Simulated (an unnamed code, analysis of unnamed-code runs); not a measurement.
# The self-interstitial Na_i (8-fold void) in NaF (Fm-3m) at charge 0, part 2 of 2

Aim: the structure, spin and electronic states of Na_i (8-fold void) in NaF (Fm-3m) with charge 0. The model is a cell of 54 host atoms with 1 Na put in.

unnamed code; plane-wave PAW DFT, PBEsol; relaxation and single points of a defect supercell.

So far: Starting point; Geometry, PBEsol.

## Step 3: Levels and charges at this geometry

Level of this step: plane-wave PAW DFT, PBEsol; single point of a neutral defect supercell on the structure relaxed with PBEsol; PAW set soft_1 (unnamed code).

This run also reports how far each state near the gap is spread, and the spin density at the nuclei.

q0_M1.point/input.yaml reads:

```yaml
crystal:
  checkpoint: "../q0_M1.relax_smeared.run"
  host: checkpoint
basis:
  ecutwfc: 420
  xc_grid: 2
hamiltonian:
  xc: pbesol
  pseudopotentials: { kind: paw, paw: { folder: soft_1 }, xc_functional: pbe }
kpoints:
  mp_grid: { grid: [1, 1, 1] }
magnetization:
  spin_polarized: true
  initial_magnetization: 1
  spin_locking: { lock_magnetization: hard }
scf:
  occupations: { method: fermi_dirac, width: 0.01 }
  max_iter: 100
output:
  forces: true
  eigenvalues: true
  charged_corrections:
    epsilon: 1.89
    static_epsilon: 5.29
    defect_position: [0.25, 0.25, 0.916667]
  eigenstates: { localisation: true }
  populations: true
  efg: {}
  band_densities: [{ bands: [v1, v1] }, { bands: [c1, c1] }]
  write_density: true
  write_potential: true
  volumetric_format: npy
checkpoint:
  read: "../q0_M1.relax_smeared.run"
  write: "../q0_M1.point.run"
  compress: false
  write_wavefunctions: false
  write_every: 100000
```

On the command line:

```
$ dft run input.yaml --threads 4 --pin off --max-ram 11304MiB --backend cpu --events-out ev --progress --plain --runs-dir out
```

Numbers of over 12 decimals in the logs are rounded to 6 here.

Output:

```text
[...]
crystal.checkpoint: the structure is that of <dir>, a `relax` run, at its step 5: its result, under pbesol at a charge of 0 e; 55 atoms read, 0 with a starting moment; crystal.structure_sha256 for this input is
[...]
Crystal: 55 atoms, lattice volume = 669.009 Å³
Basis set: ecut = 420 eV, 13107 PW (Γ), exchange–correlation on 144×144×144 points (8 copies of the dense FFT grid, shifted against one another)
Bands: 276, of which v1, the nominal top of the filled ones, is band 221 counted from 1 (220 counted from 0)
Symmetry: 1 space group operations
[...]
k-points: 1
[...]
Starting moments: Σ|m| = 1 μB on 55 of 55 sites; this step starts from the density that it was given
[...]
SCF iter   1: F=—  HF=-63003.542592 eV  |F-HF|=—  |Δ(HF+E_count)|=         —  Δρ=6.20e-7 (↑6.15e-7 ↓6.20e-7)  dr2=6.52e-9  dr2_m=1.35e-10  M=1.000 μB ∫|m|=1.047 μB  β_m=0.30  ethr=4.68e-12  ⟨swp⟩=5.0  Hψ=1352  notcnv=0
[...]
SCF iter   2: F=-63003.542592 eV  HF=-63003.542592 eV  |F-HF|=1.70e-9  |Δ(HF+E_count)|=  9.97e-10  Δρ=4.15e-7 (↑4.04e-7 ↓4.15e-7)  dr2=3.28e-9  dr2_m=7.56e-11  M=1.000 μB ∫|m|=1.047 μB  ethr=1.48e-12  ⟨swp⟩=6.0  Hψ=2268  notcnv=0
SCF 1 converged in 2 iterations: F = -63003.542592 eV  dr2 = 3.28e-9
[...]
SCF converged after 2 iterations
Magnetization: 1.0000 μB (221.0000 up, 220.0000 down)
Absolute magnetization: 1.0529 μB (∫|ρ↑−ρ↓|, with the PAW one-centre terms)
[...]
Per-site moments (μB) at R_I (Å): [(0.00503743, 0.941885), (0.000851687, 0.848818), (0.00503034, 0.941508), [... 52 left out ...]
Free energy (F): -63003.542592 eV
[...]
Internal energy: -63003.542592 eV  (E = F + TS)
E sigma→0 (E₀):  -63003.542592 eV
Fermi energy:    7.122593 (↑ 8.375938, ↓ 4.139058) eV
[...]
--- Forces (eV/Å), atoms counted from 1 ---
  atom   1  Na    -0.00111246    -0.00036569    -0.00134319
  atom   2  F     -0.00557728    -0.00104773     0.00262909
  atom   3  Na     0.00101315     0.00071794    -0.00070336
  [... 2 atoms left out ...]
  atom   6  F      0.00694418     0.00403035    -0.00000629
  atom   7  Na    -0.00030448    -0.00551424    -0.00756607
  [... 4 atoms left out ...]
  atom  12  F     -0.00595705     0.00007950    -0.00119621
  [... 6 atoms left out ...]
  atom  19  Na    -0.00329625     0.00360723    -0.00643017
  [... 4 atoms left out ...]
  atom  24  F      0.00291320    -0.00154694    -0.00315826
  atom  25  Na     0.00208684     0.00507766     0.00228677
  [... 3 atoms left out ...]
  atom  29  Na    -0.00292442    -0.00588698     0.00436135
  [... 25 atoms left out ...]
  atom  55  Na     0.00542507     0.00291896     0.00951907
  max |Σ_I F_I| component: 2.17e-5 eV/Å
--- PAW observables at the nuclei: V_zz in 10²¹ V/m², potentials from the cell's mean, atoms counted from 1 ---
  [... 2 lines on atoms farther from the defect left out ...]
  atom   2  F  V_zz =    -0.359840   η = 0.0421   by run symmetry: allowed
            electrostatic potential = -734.751760 V   contact ρ = 3116.091253 e/Å³   contact ρ_s (e/Å³): all electrons +0.813017, valence +0.832094
  atom   3  Na V_zz =    -0.116102   η = 0.4683   by run symmetry: allowed
[...]
atom   6  F  V_zz =    -0.369186   η = 0.0328   by run symmetry: allowed
[...]
atom   7  Na V_zz =    +1.758193   η = 0.0092   by run symmetry: allowed
[...]
atom  12  F  V_zz =    -0.350324   η = 0.0476   by run symmetry: allowed
[...]
atom  19  Na V_zz =    +1.764100   η = 0.0059   by run symmetry: allowed
[...]
atom  24  F  V_zz =    -0.352653   η = 0.0377   by run symmetry: allowed
[...]
atom  25  Na V_zz =    +1.721821   η = 0.0047   by run symmetry: allowed
[...]
atom  29  Na V_zz =    +1.742261   η = 0.0042   by run symmetry: allowed
[...]
atom  55  Na V_zz =    -0.069930   η = 0.5298   by run symmetry: allowed
[...]
--- Band table (eV) ---
[...]
--- Löwdin populations: 55 sites ---
  site symbol       q [e]    m [muB]
     0     Na      8.2369     0.0271
     1      F      7.7435     0.0077
     2     Na      8.2369     0.0272
  [... 2 atoms left out ...]
     5      F      7.7436     0.0077
     6     Na      8.2435     0.0432
  [... 4 atoms left out ...]
    11      F      7.7435     0.0077
  [... 6 atoms left out ...]
    18     Na      8.2436     0.0433
  [... 4 atoms left out ...]
    23      F      7.7435     0.0077
    24     Na      8.2433     0.0428
  [... 3 atoms left out ...]
    28     Na      8.2434     0.0430
  [... 25 atoms left out ...]
    54     Na      8.2514     0.0567
  spilling = 0.002868 (of n_electrons = 441.000000)
--- Band densities, each state counted as filled ---
  window                                       electrons  max residual (eV)  cut levels
  bands: [v1, v1]                    1.000000 + 1.000000             1.1e-5           0
  bands: [c1, c1]                    1.000000 + 1.000000             9.1e-6           0
```

Wall time 12 s (4 threads of Arm Neoverse V1, shared host); peak memory 1.2 GiB; 46 s of CPU time.

From eigenstates.tsv, first k-point; energies on the run's zero. The participation number counts the atoms that a state is spread over, of 55; bands count from 0.

| spin | band | energy (eV) | occupation | participation | largest share on | share |
| --- | --- | --- | --- | --- | --- | --- |
| down | 214 | 0.945 | 1.00 | 11.0 | F4 | 0.15 |
| down | 215 | 0.945 | 1.00 | 10.4 | F40 | 0.17 |
| down | 216 | 0.945 | 1.00 | 10.8 | F54 | 0.17 |
| down | 217 | 1.084 | 1.00 | 16.6 | F34 | 0.10 |
| down | 218 | 1.084 | 1.00 | 15.6 | F50 | 0.12 |
| down | 219 | 1.084 | 1.00 | 15.4 | F52 | 0.13 |
| down | 220 | 7.183 | 0.00 | 52.3 | Na19 | 0.03 |
| down | 221 | 9.819 | 0.00 | 28.9 | Na55 | 0.09 |
| down | 222 | 9.980 | 0.00 | 32.3 | Na19 | 0.07 |
| down | 223 | 9.982 | 0.00 | 32.4 | Na7 | 0.07 |
| down | 224 | 9.991 | 0.00 | 29.3 | Na25 | 0.05 |
| up | 215 | 0.940 | 1.00 | 10.5 | F40 | 0.17 |
| up | 216 | 0.940 | 1.00 | 10.8 | F54 | 0.17 |
| up | 217 | 1.080 | 1.00 | 16.6 | F34 | 0.10 |
| up | 218 | 1.080 | 1.00 | 15.7 | F50 | 0.12 |
| up | 219 | 1.080 | 1.00 | 15.4 | F52 | 0.13 |
| up | 220 | 7.062 | 1.00 | 51.8 | Na19 | 0.03 |
| up | 221 | 9.690 | 0.00 | 29.2 | Na55 | 0.09 |
| up | 222 | 9.847 | 0.00 | 31.7 | F12 | 0.07 |
| up | 223 | 9.849 | 0.00 | 31.8 | F24 | 0.07 |
| up | 224 | 9.859 | 0.00 | 28.9 | Na25 | 0.05 |
| up | 225 | 10.100 | 0.00 | 28.0 | F26 | 0.11 |

Under PBEsol at the zone centre alone, the highest filled state is spin up, spread over 52 of 55 atoms, and the lowest empty one, 0.12 eV above it, is spin down, spread over 52 of 55 atoms.

Valence electrons by atom (Löwdin), nearest atoms first, with the excess over far atoms of the same element, which can also hold differences between inequivalent host sites (the log counts sites from 0):

| atom | distance from the centre (Å) | electrons | excess |
| --- | --- | --- | --- |
| Na55 | 0.01 | 8.251 | 0.017 |
| F2 | 2.05 | 7.744 | -0.001 |
| F24 | 2.06 | 7.744 | -0.001 |
| F12 | 2.06 | 7.743 | -0.001 |
| F6 | 2.06 | 7.744 | 0.000 |
| Na25 | 2.40 | 8.243 | 0.009 |
| Na19 | 2.40 | 8.244 | 0.009 |
| Na7 | 2.40 | 8.244 | 0.009 |

The atoms' spheres hold 0.17 of the 1 μB, none over 0.01 μB.

Contact couplings A = (2/3) μ0 ge μB gN μN ρs / (2S h), for each element's most abundant magnetic isotope:

| atom | isotope | distance from the centre (Å) | contact spin density (e/Å³) | A (MHz) |
| --- | --- | --- | --- | --- |
| F24 | 19F | 2.06 | 0.814 | 507.4 |
| F12 | 19F | 2.06 | 0.814 | 507.2 |
| F2 | 19F | 2.05 | 0.813 | 506.9 |
| F6 | 19F | 2.06 | 0.812 | 506.4 |
| F26 | 19F | 6.01 | 0.572 | 356.7 |
| F14 | 19F | 3.87 | 0.557 | 347.0 |
| F38 | 19F | 3.87 | 0.556 | 346.9 |
| F48 | 19F | 3.88 | 0.556 | 346.5 |
| F32 | 19F | 3.88 | 0.556 | 346.4 |
| F10 | 19F | 3.88 | 0.555 | 346.0 |

Spin density in the ac plane at fractional y = 0.250, through the centre, with atoms of Na within 0.45 Å of it.

Ten even steps from '0' (-0.47 × 1e-3 e/Å³) to '9' (7.65 × 1e-3 e/Å³), each cell a mean:
```
4555312235544444332111233444
4444318923444444443211233444
3322213731222234443211123344
3210012112210012333210001233
3210002444320001233210000123
2210002456542001222211000122
1122122445544222221111111111
1112333443334433332111222221
2112344443223444433211222222
2112234443222344443211223332
2111123443211123443211112332
2100012333210012333210001222
2100001222210001222210000122
1110001122211000122111000111
1111111111112111211111111111
1112222221112222221111222222
2222333332112233332212233333
3222334433212233333222233444
3211234443211123333211123444
3200013443210012333210002344
4310002443210001222210000234
4431002343211001122221000123
3454212454322111221112211222
3465312355433333321111233333
```
Columns run along a (9.8 Å), rows up along c (9.8 Å). Atoms in or near the plane, at fractional coordinates: Na at (0.25, 0.92).

Valence density in the ac plane at fractional y = 0.250, through the centre, with atoms of Na within 0.45 Å of it. It is the smooth field of the valence electrons, not physical close to the nuclei.

Ten steps, logarithmic in the rise over the least value, from '0' (0 e/Å³) to '9' (17 e/Å³), each cell a mean:
```
0000157630000000000121000000
0000169972000000000011000000
0112137984112100000012210000
0123322553123321000023431000
0124431111013442100013442100
1112332000012332111111333111
3211121000000121112321111112
3320000001110000001331000001
1210000000221000000121000000
0110000000111000000011000000
0122100000112100000012210000
0134320000123321000023431000
0124431000023432000013443100
1112332111112332111111333111
3211121113311121112321111112
3320000013421000002331000001
1110000001221000000121000000
0111000000011000000011000000
0122100000112210000012210000
0134320000123321000023331000
0124431000013432100013442100
0012331001112332111111332111
1001111001221111112321111112
1100122100111000002431000001
```
Columns run along a (9.8 Å), rows up along c (9.8 Å). Atoms in or near the plane, at fractional coordinates: Na at (0.25, 0.92).

Electrostatic potential energy in the ac plane at fractional y = 0.250, through the centre, with atoms of Na within 0.45 Å of it. With pseudopotentials it is smooth inside the atoms' cores, unlike the true potential.

Ten even steps from '_' (-11 eV) to '@' (8 eV), each cell a mean:
```
########==______--**######%%@@@@@@@@%%**==**%%@@@@@@@@%%
@@%%%%%%++________==##%%%%@@@@@@@@@@@@%%%%%%%%@@@@@@@@@@
@@@@@@@@##--______..##%%@@@@@@@@@@@@@@@@@@@@@@@@@@@@@@@@
@@@@@@**####==..__::##%%##**@@@@@@@@@@@@@@%%++%%@@@@@@@@
%%@@@@++--##%%##****##%%##--++@@@@%%%%@@@@%%----%%@@@@%%
**%%@@%%##%%@@%%######%%@@%%##@@@@%%**##%%@@%%##%%@@%%##
..==##@@@@@@@@%%##****##%%@@@@@@@@##==..==##@@@@@@@@%%++
....++%%@@@@@@@@%%**++**##%%@@@@@@%%++....**%%@@@@@@%%**
**++**##@@@@@@@@%%##++==**%%@@@@@@@@%%**++**%%@@@@@@@@%%
@@%%%%%%@@@@@@@@@@%%##**##%%@@@@@@@@@@@@%%%%%%@@@@@@@@@@
@@@@@@@@@@@@@@@@@@@@@@%%%%%%@@@@@@@@@@@@@@@@@@@@@@@@@@@@
@@@@@@**##@@@@@@@@@@@@@@##**@@@@@@@@@@@@@@%%++%%@@@@@@@@
%%@@@@++::##@@@@%%%%@@@@##--**@@@@%%%%@@@@%%----%%@@%%%%
**##@@@@##%%@@%%##**##%%@@%%##@@%%##****%%@@%%##%%@@%%**
..--##@@@@@@@@%%**..::**%%@@@@@@@@##--..==##@@@@@@@@%%++
::..++%%@@@@@@@@##--__--##@@@@@@@@%%++__..**%%@@@@@@%%**
##++**%%@@@@@@@@%%##++++##%%@@@@@@@@%%**++**%%@@@@@@@@%%
@@%%%%%%@@@@@@@@@@@@%%%%%%@@@@@@@@@@@@@@%%%%%%@@@@@@@@@@
@@@@@@@@@@@@@@@@@@@@@@@@@@@@@@@@@@@@@@@@@@@@@@@@@@@@@@@@
@@@@%%++**@@@@@@@@@@@@@@##**%%@@@@@@@@@@@@%%++%%@@@@@@@@
%%@@@@++--##@@@@%%%%%%%%##--++@@@@%%%%@@@@%%====%%%%%%%%
##%%@@@@##%%@@%%##****##%%%%%%@@%%##****%%@@%%##%%%%##**
++##%%%%%%%%%%%%##**==++##%%@@@@%%##--..==##@@@@@@%%**==
++**####**====**####**++**%%@@@@@@%%==__..++%%@@@@@@%%**
```
Columns run along a (9.8 Å; values clipped at the 3rd and 97th percentile), rows up along c (9.8 Å). Atoms in or near the plane, at fractional coordinates: Na at (0.25, 0.92).

From the caveats of place-levels on the PBEsol run of this state at the zone centre alone, each cut to its opening words:

- charge 0 (1 μB): its only k-point is the zone centre, where a defect's energies can be off by tenths of an eV or more
- charge 0 (1 μB): its alignment with the host at atomic sites is doubtful: the mean over the far sites moves by -0.1376 eV from their farther parts to their nearer, more than [...]
- charge 0 (1 μB): its displacements don't fall off away from the defect: farther atoms stand 0.022 Å off the host's places
- charge 0 (1 μB): flagged: stability check not made

## Step 4: Results

| Quantity | Value |
| --- | --- |
| charge | 0 |
| total moment | 1.00 μB, locked in the input |
| energy gained in the first finished relaxation of this state as set up | 2.64 eV, from the start as set up |
| largest displacement from the places given at the start | 0.40 Å |
| neighbours of Na55 | F 2.06, F 2.06, F 2.06, F 2.06, Na 2.40, Na 2.40, Na 2.40, Na 2.40 Å |
| highest filled state at the first k-point | spin up, spread over 52 of 55 atoms |
| lowest empty state at the first k-point | 0.12 eV above it, spin down, spread over 52 of 55 atoms |

In words: At charge 0 the cell relaxes by 2.64 eV from its start (a figure that depends in part on that start) in its first finished relaxation; after the last one (PBEsol) atoms stand up to 0.40 Å from the places given at the start; at the first k-point the highest filled state is spread over 52 of 55 atoms and the lowest empty one lies 0.12 eV above it. place-levels (PBEsol) holds charge 0 at 1 μB, and puts (0/−1) at 6.24 eV above the valence top, with a gap of 6.20 eV. The energy fell by 2.645 eV from the randomly displaced start; against the sites as typed, Na19 ends farthest off, by 0.40 Å, once the mean shift is taken out. Under PBEsol the spin or a carrier reads as spread out; as far as it is, those hyperfine couplings shrink as the cell grows and aren't those of a centre alone. Limits: sampling at the zone centre alone can move energies of charged and open-shell states by tenths of an eV or more in cells of this size; PBEsol makes the gap too small and tends to spread out bound carriers.

[Logs are printed without paths, hosts, clocks, repeated set-up lines and the standing remarks that a program may print on its own settings, such as how far it seeks lower states.]

[Hosts, paths, dates, database ids (printed as entryN), source tags and the programs' standing remarks are cut or masked in the printed files.]

[A defect's name tells the site on which it was built; relaxed atoms can leave that site.]

[For some hosts the program warned that the k-mesh of the response run may be too coarse for force constants and the static dielectric constant; such warnings are not shown here.]
